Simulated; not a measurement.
## K4Ge23 (Pm-3n): relaxation for a chemical potential

A reference phase for chemical potentials: K4Ge23 (Pm-3n).

Main program and level: unnamed code; plane-wave PAW DFT, PBEsol; relaxation of a reference phase for chemical potentials; PAW set soft_1.

## (1) Starting point

The cell holds 54 atoms: 8 K and 46 Ge. Its edges and angles: a = 10.870 Å, b = 10.870 Å, c = 10.870 Å, α = 90.0°, β = 90.0°, γ = 90.0°.

## (2) Reference phase

Cell and atoms are relaxed together, until forces and stress fall under their thresholds.

The input, pbesol/input.yaml:

```yaml
crystal:
  lattice:
    - [10.869511, 0.0, 0.0]
    - [0.0, 10.869511, 0.0]
    - [0.0, 0.0, 10.869511]
  atoms:
    - { symbol: K, position: [0.0, 0.0, 0.0] }
    - { symbol: K, position: [0.5, 0.5, 0.5] }
    - { symbol: K, position: [0.25, 0.5, 0.0] }
    - { symbol: K, position: [0.75, 0.5, 0.0] }
    - { symbol: K, position: [0.5, 0.0, 0.25] }
    - { symbol: K, position: [0.5, 0.0, 0.75] }
    - { symbol: K, position: [0.0, 0.75, 0.5] }
    - { symbol: K, position: [0.0, 0.25, 0.5] }
    - { symbol: Ge, position: [0.25, 0.0, 0.5] }
    - { symbol: Ge, position: [0.75, 0.0, 0.5] }
    - { symbol: Ge, position: [0.0, 0.5, 0.25] }
    - { symbol: Ge, position: [0.0, 0.5, 0.75] }
    - { symbol: Ge, position: [0.5, 0.75, 0.0] }
    - { symbol: Ge, position: [0.5, 0.25, 0.0] }
    - { symbol: Ge, position: [0.18469109, 0.18469109, 0.18469109] }
    - { symbol: Ge, position: [0.68469109, 0.31530891, 0.68469109] }
    - { symbol: Ge, position: [0.68469109, 0.68469109, 0.31530891] }
    - { symbol: Ge, position: [0.31530891, 0.68469109, 0.68469109] }
    - { symbol: Ge, position: [0.81530891, 0.81530891, 0.18469109] }
    - { symbol: Ge, position: [0.18469109, 0.81530891, 0.81530891] }
    - { symbol: Ge, position: [0.81530891, 0.18469109, 0.81530891] }
    - { symbol: Ge, position: [0.31530891, 0.31530891, 0.31530891] }
    - { symbol: Ge, position: [0.81530891, 0.81530891, 0.81530891] }
    - { symbol: Ge, position: [0.31530891, 0.68469109, 0.31530891] }
    - { symbol: Ge, position: [0.31530891, 0.31530891, 0.68469109] }
    - { symbol: Ge, position: [0.68469109, 0.31530891, 0.31530891] }
    - { symbol: Ge, position: [0.18469109, 0.18469109, 0.81530891] }
    - { symbol: Ge, position: [0.81530891, 0.18469109, 0.18469109] }
    - { symbol: Ge, position: [0.18469109, 0.81530891, 0.18469109] }
    - { symbol: Ge, position: [0.68469109, 0.68469109, 0.68469109] }
    - { symbol: Ge, position: [0.0, 0.3063455, 0.11904677] }
    - { symbol: Ge, position: [0.5, 0.38095323, 0.8063455] }
    - { symbol: Ge, position: [0.5, 0.61904677, 0.1936545] }
    - { symbol: Ge, position: [0.61904677, 0.8063455, 0.5] }
    - { symbol: Ge, position: [0.38095323, 0.8063455, 0.5] }
    - { symbol: Ge, position: [0.1936545, 0.5, 0.61904677] }
    - { symbol: Ge, position: [0.8063455, 0.5, 0.61904677] }
    - { symbol: Ge, position: [0.11904677, 0.0, 0.3063455] }
    - { symbol: Ge, position: [0.3063455, 0.11904677, 0.0] }
    - { symbol: Ge, position: [0.6936545, 0.88095323, 0.0] }
    - { symbol: Ge, position: [0.11904677, 0.0, 0.6936545] }
    - { symbol: Ge, position: [0.6936545, 0.11904677, 0.0] }
    - { symbol: Ge, position: [0.88095323, 0.0, 0.3063455] }
    - { symbol: Ge, position: [0.88095323, 0.0, 0.6936545] }
    - { symbol: Ge, position: [0.3063455, 0.88095323, 0.0] }
    - { symbol: Ge, position: [0.0, 0.6936545, 0.88095323] }
    - { symbol: Ge, position: [0.0, 0.3063455, 0.88095323] }
    - { symbol: Ge, position: [0.0, 0.6936545, 0.11904677] }
    - { symbol: Ge, position: [0.8063455, 0.5, 0.38095323] }
    - { symbol: Ge, position: [0.1936545, 0.5, 0.38095323] }
    - { symbol: Ge, position: [0.61904677, 0.1936545, 0.5] }
    - { symbol: Ge, position: [0.38095323, 0.1936545, 0.5] }
    - { symbol: Ge, position: [0.5, 0.61904677, 0.8063455] }
    - { symbol: Ge, position: [0.5, 0.38095323, 0.1936545] }
basis:
  ecutwfc: 420
  xc_grid: 2
hamiltonian:
  xc: pbesol
  pseudopotentials: { kind: paw, paw: { folder: soft_1 }, xc_functional: pbe }
kpoints:
  mp_grid: { grid: [4, 4, 4] }
scf:
  occupations: { method: fermi_dirac, width: 0.05 }
  max_iter: 150
output:
  forces: true
  stress: true
relax:
  f_tol: 0.01
  max_steps: 60
  cell: {}
checkpoint:
  write: "../pbesol.run"
  compress: false
  write_wavefunctions: false
  write_every: 100000
```

Launch:

```
$ dft run input.yaml --threads 4 --pin off --max-ram 7536MiB --backend cpu --events-out ev --progress --plain --runs-dir out
```

Numbers of over 12 decimals in the logs are rounded to 6 here.

The program printed:

```text
[... repeated set-up lines and file paths are left out, and long positions are rounded to six places ...]
Engine: dft, x86_64-unknown-linux-gnu
Pseudopotentials: kind: paw
Pseudopotential: K, paw, valence charge 9, recommended cutoff 420 eV (normal), soft_1/K.paw
Pseudopotential: Ge, paw, valence charge 14, recommended cutoff 420 eV (normal), soft_1/Ge.paw
Functional definition: PBEsol
  exchange = pbesol_x
  correlation = pbesol_c
Crystal: 54 atoms, lattice volume = 1284.192 Å³
Basis set: ecut = 420 eV, 25173 PW (Γ), exchange–correlation on 150×150×150 points (8 copies of the dense FFT grid, shifted against one another)
Bands: 430, of which v1, the nominal top of the filled ones, is band 358 counted from 1 (357 counted from 0)
Symmetry: 48 space group operations
Space group: Pm-3n (ITA 223), of the structure as read, at distance tolerance 1.1e-4 Å
k-points: 10 of 64
Non-local potential: K, projectors of the file, l = 0: 3, l = 1: 2, l = 2: 2
Non-local potential: Ge, projectors of the file, l = 0: 2, l = 1: 2, l = 2: 3, l = 3: 1
PAW form: soft (Blöchl's): semilocal exchange-correlation on the pseudo side does not see the compensation charge
PAW frozen core: K, regenerated for the run's functional, and the local potential with it (the file was generated under x = pbe(κ = 0.804, μ = 0.219515), c = pbe(β = 0.066725))
PAW frozen core: Ge, regenerated for the run's functional, and the local potential with it (the file was generated under x = pbe(κ = 0.804, μ = 0.219515), c = pbe(β = 0.066725))
PAW one-centre angular grid: K, 110 points (default); XC on 64 Gauss nodes
PAW one-centre angular grid: Ge, 590 points (default); XC on 64 Gauss nodes
Initial density: superposition of atomic densities (chi_scale 0.1, normalization cell, long waves kept (reshape's long-wave potential 0.01 eV rms))
Initial wavefunctions: pseudopotential atomic-orbital guess
Functional: x = pbesol(κ = 0.804, μ = 0.123457), c = pbesol(β = 0.046)
SCF iter   1: F=—  HF=-207797.499540 eV  |F-HF|=—  |Δ(HF+E_count)|=         —  Δρ=3.03e-2  dr2=1.09e1  ethr=3.10e-3  ⟨swp⟩=6.0  Hψ=18235  notcnv=0  defer=202
preconditioner: auto → Kerker (q_TF=auto, 2.475 Å⁻¹)  [metal: Δε(μ)=0.009 eV  Ē_g=21.044 eV  σ=0.050 eV  W_gap=0.04  n_scr=340 (ndim 8)  ℏωp=27.4 eV  f_vac=0.000  D(μ)=27.69/eV (n_scr^D=170)]
SCF iter   2: F=—  HF=-207795.637265 eV  |F-HF|=—  |Δ(HF+E_count)|=    1.86e0  Δρ=1.84e-2  dr2=4.29e0  ethr=1.52e-3  ⟨swp⟩=2.0  Hψ=6403  notcnv=0  defer=466
SCF iter   3: F=—  HF=-207794.945589 eV  |F-HF|=—  |Δ(HF+E_count)|=   6.92e-1  Δρ=5.44e-3  dr2=5.31e-1  ethr=6.00e-4  ⟨swp⟩=3.0  Hψ=7820  notcnv=0  defer=466
SCF iter   4: F=—  HF=-207794.612045 eV  |F-HF|=—  |Δ(HF+E_count)|=   3.34e-1  Δρ=2.53e-3  dr2=1.37e-1  ethr=7.41e-5  ⟨swp⟩=2.2  Hψ=7674  notcnv=0  defer=466
SCF iter   5: F=—  HF=-207794.613901 eV  |F-HF|=—  |Δ(HF+E_count)|=   1.86e-3  Δρ=7.94e-4  dr2=2.29e-2  ethr=1.91e-5  ⟨swp⟩=2.0  Hψ=4332  notcnv=0  defer=466
SCF iter   6: F=—  HF=-207794.611316 eV  |F-HF|=—  |Δ(HF+E_count)|=   2.58e-3  Δρ=2.69e-4  dr2=2.98e-3  ethr=3.20e-6  ⟨swp⟩=2.0  Hψ=7338  notcnv=0  defer=466
SCF iter   7: F=—  HF=-207794.610498 eV  |F-HF|=—  |Δ(HF+E_count)|=   8.18e-4  Δρ=1.07e-4  dr2=6.91e-4  ethr=4.16e-7  ⟨swp⟩=2.0  Hψ=7340  notcnv=0  defer=466
SCF iter   8: F=—  HF=-207794.610397 eV  |F-HF|=—  |Δ(HF+E_count)|=   1.01e-4  Δρ=7.07e-5  dr2=1.05e-4  ethr=9.65e-8  ⟨swp⟩=2.0  Hψ=7371  notcnv=0  defer=466
SCF iter   9: F=—  HF=-207794.610294 eV  |F-HF|=—  |Δ(HF+E_count)|=   1.04e-4  Δρ=3.23e-5  dr2=2.15e-5  ethr=1.46e-8  ⟨swp⟩=2.0  Hψ=7376  notcnv=0  defer=466
SCF iter  10: F=—  HF=-207794.609236 eV  |F-HF|=—  |Δ(HF+E_count)|=   1.06e-3  Δρ=9.84e-6  dr2=2.92e-6  ethr=3.01e-9  ⟨swp⟩=2.0  Hψ=7827  notcnv=0  defer=466
SCF iter  11: F=—  HF=-207794.609236 eV  |F-HF|=—  |Δ(HF+E_count)|=   3.79e-7  Δρ=3.89e-6  dr2=6.39e-7  ethr=4.08e-10  ⟨swp⟩=2.0  Hψ=5037  notcnv=0  defer=466
SCF iter  12: F=-207794.609236 eV  HF=-207794.609236 eV  |F-HF|=4.93e-8  |Δ(HF+E_count)|=   7.38e-8  Δρ=1.31e-6  dr2=7.55e-8  ethr=1.40e-11  ⟨swp⟩=2.2  Hψ=12969  notcnv=0
SCF 1 converged in 12 iterations: F = -207794.609236 eV  dr2 = 7.55e-8
  greatest PAW one-centre occupation: 0.998 electrons in one spin orbital (limit 2), on the Ge atom at site 13 (counted from 0), in its partial waves of l = 2
relax step   1: F+E_penalty+E_count = -207794.60923604 eV  Δ(F+E_penalty+E_count) = +0.000e0 eV  max|allowed force component| = 3.955e-2 eV/Å  Δτ_max = 0.0000 Å  P = +0.112 GPa  Ω = 1284.192 Å³  (12 SCF iters, dr2 threshold 1.00e-7 eV, accepted)
[... the SCF cycles and remarks between the steps are left out from here to the last step ...]
relax step   2: F+E_penalty+E_count = -207794.61442728 eV  Δ(F+E_penalty+E_count) = -5.191e-3 eV  max|allowed force component| = 7.794e-3 eV/Å  Δτ_max = 0.0043 Å  P = +0.038 GPa  Ω = 1285.872 Å³  energy of the carried Pulay correction = -2.198e-4 eV  (5 SCF iters, dr2 threshold 9.78e-8 eV, accepted)
Initial wavefunctions: pseudopotential atomic-orbital guess (no wavefunctions were taken with the density)
iter 1 solved again at ethr=3.50e-8 eV; its pass at ethr=3.10e-3 eV (dr2=2.50e-4 eV) is discarded
SCF iter   1: F=—  HF=-207794.615673 eV  |F-HF|=—  |Δ(HF+E_count)|=         —  Δρ=1.32e-5  dr2=8.23e-8  ethr=3.50e-8  ⟨swp⟩=3.5  Hψ=26776  notcnv=0
SCF iter   2: F=—  HF=-207794.614631 eV  |F-HF|=—  |Δ(HF+E_count)|=   1.04e-3  Δρ=1.68e-6  dr2=3.70e-8  ethr=1.15e-11  ⟨swp⟩=3.0  Hψ=9090  notcnv=0
SCF iter   3: F=—  HF=-207794.614631 eV  |F-HF|=—  |Δ(HF+E_count)|=   1.26e-7  Δρ=1.19e-6  dr2=2.73e-9  ethr=5.17e-12  ⟨swp⟩=2.0  Hψ=7817  notcnv=0
SCF iter   4: F=-207794.614631 eV  HF=-207794.614631 eV  |F-HF|=1.16e-10  |Δ(HF+E_count)|=   8.16e-8  Δρ=1.16e-7  dr2=2.94e-10  ethr=1.00e-12  ⟨swp⟩=4.0  Hψ=12302  notcnv=0
SCF 3 converged in 4 iterations: F = -207794.614631 eV  dr2 = 2.94e-10
relax step   3: F+E_penalty+E_count = -207794.61463087 eV  Δ(F+E_penalty+E_count) = -2.036e-4 eV  max|allowed force component| = 7.790e-3 eV/Å  Δτ_max = 0.0000 Å  P = +0.038 GPa  Ω = 1285.872 Å³  stress off target by 3.80e-2 GPa  SCF on the basis re-selected at this cell (its energy is not comparable with the rows above)  (4 SCF iters)
basis re-selected at this cell: Δ(F+E_penalty+E_count) = -2.036e-4 eV, ΔP = +0.000 GPa vs the last step (what re-selecting the basis moved, of the pressure what is left beyond the Pulay correction that the steps carried, after the strain that the cell walked [...]
SCF converged after 4 iterations
Free energy (F): -207794.614631 eV
Harris-Foulkes:  -207794.614631 eV  (|F-HF|=1.16e-10)
Internal energy: -207794.397444 eV  (E = F + TS)
E sigma→0 (E₀):  -207794.506037 eV
Entropy (-TS):   -0.217187 eV (-4.022 meV/atom)
Fermi energy:    8.459554 eV
--- Per-component energies (eV) ---
  E_band       = -7764.321271
  E_kinetic    = 6297.460440
  E_local      = -111686.246726  (includes V_loc(G=0)·N_el)
  E_nonlocal   = 10149.762874
  E_hartree    = 52668.997703
  E_xc         = -4348.265688
  E_vxc        = -4318.595463  (∫ρ·V_xc dr)
  E_paw        = -96763.789711  (= ΣΔE_a)
  E_vpaw       = -13544.699297  (= ΣTr[D̂ρ^β])
  E_aug_tail   = 0.000574  (compensation charges beyond the density's cutoff)
  E_ewald      = -64155.405130
  E_core_change = 43.088220  (= ΣΔE_core)
  E_smearing   = -0.217187  (= −TS)
  E_closure    = 0.000000  (closes the sum)
  Σ components = -207794.614631   (vs F -207794.614631, Δ=0.00e0)
--- Forces (eV/Å), atoms counted from 1 ---
  atom   1  K      0.00000000    -0.00000000     0.00000000
  atom   2  K     -0.00000000     0.00000000     0.00000000
  atom   3  K      0.00000000    -0.00000000     0.00000000
  atom   4  K      0.00000000     0.00000000    -0.00000000
  atom   5  K     -0.00000000     0.00000000     0.00000000
  atom   6  K      0.00000000    -0.00000000    -0.00000000
  atom   7  K     -0.00000000     0.00000000     0.00000000
  atom   8  K      0.00000000     0.00000000    -0.00000000
  atom   9  Ge    -0.00000000     0.00000000     0.00000000
  atom  10  Ge    -0.00000000    -0.00000000     0.00000000
  atom  11  Ge     0.00000000    -0.00000000    -0.00000000
  atom  12  Ge    -0.00000000     0.00000000     0.00000000
  atom  13  Ge    -0.00000000    -0.00000000    -0.00000000
  atom  14  Ge     0.00000000     0.00000000     0.00000000
  atom  15  Ge    -0.00470107    -0.00470107    -0.00470107
  atom  16  Ge    -0.00470107     0.00470107    -0.00470107
  atom  17  Ge    -0.00470107    -0.00470107     0.00470107
  atom  18  Ge     0.00470107    -0.00470107    -0.00470107
  atom  19  Ge     0.00470107     0.00470107    -0.00470107
  atom  20  Ge    -0.00470107     0.00470107     0.00470107
  atom  21  Ge     0.00470107    -0.00470107     0.00470107
  atom  22  Ge     0.00470107     0.00470107     0.00470107
  atom  23  Ge     0.00470107     0.00470107     0.00470107
  atom  24  Ge     0.00470107    -0.00470107     0.00470107
  atom  25  Ge     0.00470107     0.00470107    -0.00470107
  atom  26  Ge    -0.00470107     0.00470107     0.00470107
  atom  27  Ge    -0.00470107    -0.00470107     0.00470107
  atom  28  Ge     0.00470107    -0.00470107    -0.00470107
  atom  29  Ge    -0.00470107     0.00470107    -0.00470107
  atom  30  Ge    -0.00470107    -0.00470107    -0.00470107
  atom  31  Ge     0.00000000     0.00096607    -0.00779029
  atom  32  Ge     0.00000000     0.00779029     0.00096607
  atom  33  Ge    -0.00000000    -0.00779029    -0.00096607
  atom  34  Ge    -0.00779029     0.00096607     0.00000000
  atom  35  Ge     0.00779029     0.00096607    -0.00000000
  atom  36  Ge    -0.00096607    -0.00000000    -0.00779029
  atom  37  Ge     0.00096607     0.00000000    -0.00779029
  atom  38  Ge    -0.00779029     0.00000000     0.00096607
  atom  39  Ge     0.00096607    -0.00779029     0.00000000
  atom  40  Ge    -0.00096607     0.00779029    -0.00000000
  atom  41  Ge    -0.00779029    -0.00000000    -0.00096607
  atom  42  Ge    -0.00096607    -0.00779029     0.00000000
  atom  43  Ge     0.00779029     0.00000000     0.00096607
  atom  44  Ge     0.00779029    -0.00000000    -0.00096607
  atom  45  Ge     0.00096607     0.00779029    -0.00000000
  atom  46  Ge    -0.00000000    -0.00096607     0.00779029
  atom  47  Ge    -0.00000000     0.00096607     0.00779029
  atom  48  Ge     0.00000000    -0.00096607    -0.00779029
  atom  49  Ge     0.00096607     0.00000000     0.00779029
  atom  50  Ge    -0.00096607    -0.00000000     0.00779029
  atom  51  Ge    -0.00779029    -0.00096607     0.00000000
  atom  52  Ge     0.00779029    -0.00096607    -0.00000000
  atom  53  Ge     0.00000000    -0.00779029     0.00096607
  atom  54  Ge    -0.00000000     0.00779029    -0.00096607
  max |Σ_I F_I| component: 3.17e-17 eV/Å
--- Stress (GPa, compression-positive) ---
        0.038017       0.000000       0.000000
        0.000000       0.038017       0.000000
        0.000000       0.000000       0.038017
  P = ⅓ Tr σ = 0.0380 GPa (0.380 kbar)
--- Relaxed structure (2 steps of the walk, 2 accepted, 1 SCFs on fresh bases) ---
  F+E_penalty+E_count = -207794.61463087 eV   max|allowed force component| = 7.790e-3 eV/Å   (the final SCF, on the basis selected at the relaxed cell)
  cell:  # Å, volume = 1285.8721 Å³
    - [10.874248, 0, 0]
    - [0, 10.874248, 0]
    - [0, 0, 10.874248]
  atoms:
    - { symbol: K, position: [0, 0, 0] }
    - { symbol: K, position: [0.500000, 0.500000, 0.500000] }
    - { symbol: K, position: [0.250000, 0.500000, 0] }
    - { symbol: K, position: [0.750000, 0.500000, 0] }
    - { symbol: K, position: [0.500000, 0, 0.250000] }
    - { symbol: K, position: [0.500000, 0, 0.750000] }
    - { symbol: K, position: [0, 0.750000, 0.500000] }
    - { symbol: K, position: [0, 0.250000, 0.500000] }
    - { symbol: Ge, position: [0.250000, 0, 0.500000] }
    - { symbol: Ge, position: [0.750000, 0, 0.500000] }
    - { symbol: Ge, position: [0, 0.500000, 0.250000] }
    - { symbol: Ge, position: [0, 0.500000, 0.750000] }
    - { symbol: Ge, position: [0.500000, 0.750000, 0] }
    - { symbol: Ge, position: [0.500000, 0.250000, 0] }
    - { symbol: Ge, position: [0.184460, 0.184460, 0.184460] }
    - { symbol: Ge, position: [0.684460, 0.315540, 0.684460] }
    - { symbol: Ge, position: [0.684460, 0.684460, 0.315540] }
    - { symbol: Ge, position: [0.315540, 0.684460, 0.684460] }
    - { symbol: Ge, position: [0.815540, 0.815540, 0.184460] }
    - { symbol: Ge, position: [0.184460, 0.815540, 0.815540] }
    - { symbol: Ge, position: [0.815540, 0.184460, 0.815540] }
    - { symbol: Ge, position: [0.315540, 0.315540, 0.315540] }
    - { symbol: Ge, position: [0.815540, 0.815540, 0.815540] }
    - { symbol: Ge, position: [0.315540, 0.684460, 0.315540] }
    - { symbol: Ge, position: [0.315540, 0.315540, 0.684460] }
    - { symbol: Ge, position: [0.684460, 0.315540, 0.315540] }
    - { symbol: Ge, position: [0.184460, 0.184460, 0.815540] }
    - { symbol: Ge, position: [0.815540, 0.184460, 0.184460] }
    - { symbol: Ge, position: [0.184460, 0.815540, 0.184460] }
    - { symbol: Ge, position: [0.684460, 0.684460, 0.684460] }
    - { symbol: Ge, position: [0, 0.306556, 0.118754] }
    - { symbol: Ge, position: [0.500000, 0.381246, 0.806556] }
    - { symbol: Ge, position: [0.500000, 0.618754, 0.193444] }
    - { symbol: Ge, position: [0.618754, 0.806556, 0.500000] }
    - { symbol: Ge, position: [0.381246, 0.806556, 0.500000] }
    - { symbol: Ge, position: [0.193444, 0.500000, 0.618754] }
    - { symbol: Ge, position: [0.806556, 0.500000, 0.618754] }
    - { symbol: Ge, position: [0.118754, 0, 0.306556] }
    - { symbol: Ge, position: [0.306556, 0.118754, 0] }
    - { symbol: Ge, position: [0.693444, 0.881246, 0] }
    - { symbol: Ge, position: [0.118754, 0, 0.693444] }
    - { symbol: Ge, position: [0.693444, 0.118754, 0] }
    - { symbol: Ge, position: [0.881246, 0, 0.306556] }
    - { symbol: Ge, position: [0.881246, 0, 0.693444] }
    - { symbol: Ge, position: [0.306556, 0.881246, 0] }
    - { symbol: Ge, position: [0, 0.693444, 0.881246] }
    - { symbol: Ge, position: [0, 0.306556, 0.881246] }
    - { symbol: Ge, position: [0, 0.693444, 0.118754] }
    - { symbol: Ge, position: [0.806556, 0.500000, 0.381246] }
    - { symbol: Ge, position: [0.193444, 0.500000, 0.381246] }
    - { symbol: Ge, position: [0.618754, 0.193444, 0.500000] }
    - { symbol: Ge, position: [0.381246, 0.193444, 0.500000] }
    - { symbol: Ge, position: [0.500000, 0.618754, 0.806556] }
    - { symbol: Ge, position: [0.500000, 0.381246, 0.193444] }
```

It took 3.6 min on 4 threads of Intel Xeon 6975P-C (Granite Rapids), shared host; peak memory 4.9 GiB; 13 min of CPU time.

Little changed from the start: no atom moved by 0.005 Å and no cell edge by 0.1 %.

Numbers from this step:

- energy per atom on the program's zero: -3848.0464 eV

## (3) Outcome

```json
{
 "formation energy from K (bcc) and Ge (diamond)": "-0.095 eV/atom",
 "volume per atom, start and end": "23.78 and 23.81 Å³",
 "cell vectors at the end, lengths": "10.874, 10.874, 10.874 Å"
}
```

**Reading.** The energy per atom is on the program's own zero and has a meaning only in differences between runs alike.

[Logs are printed without paths, hosts, clocks, repeated set-up lines and the standing remarks that a program may print on its own settings, such as how far it seeks lower states.]

[Elemental Th, Pa, Ac and Ra were run at their measured lattice, without relaxation.]

[Hosts, paths, dates, database ids (printed as entryN), source tags and the programs' standing remarks are cut or masked in the printed files.]
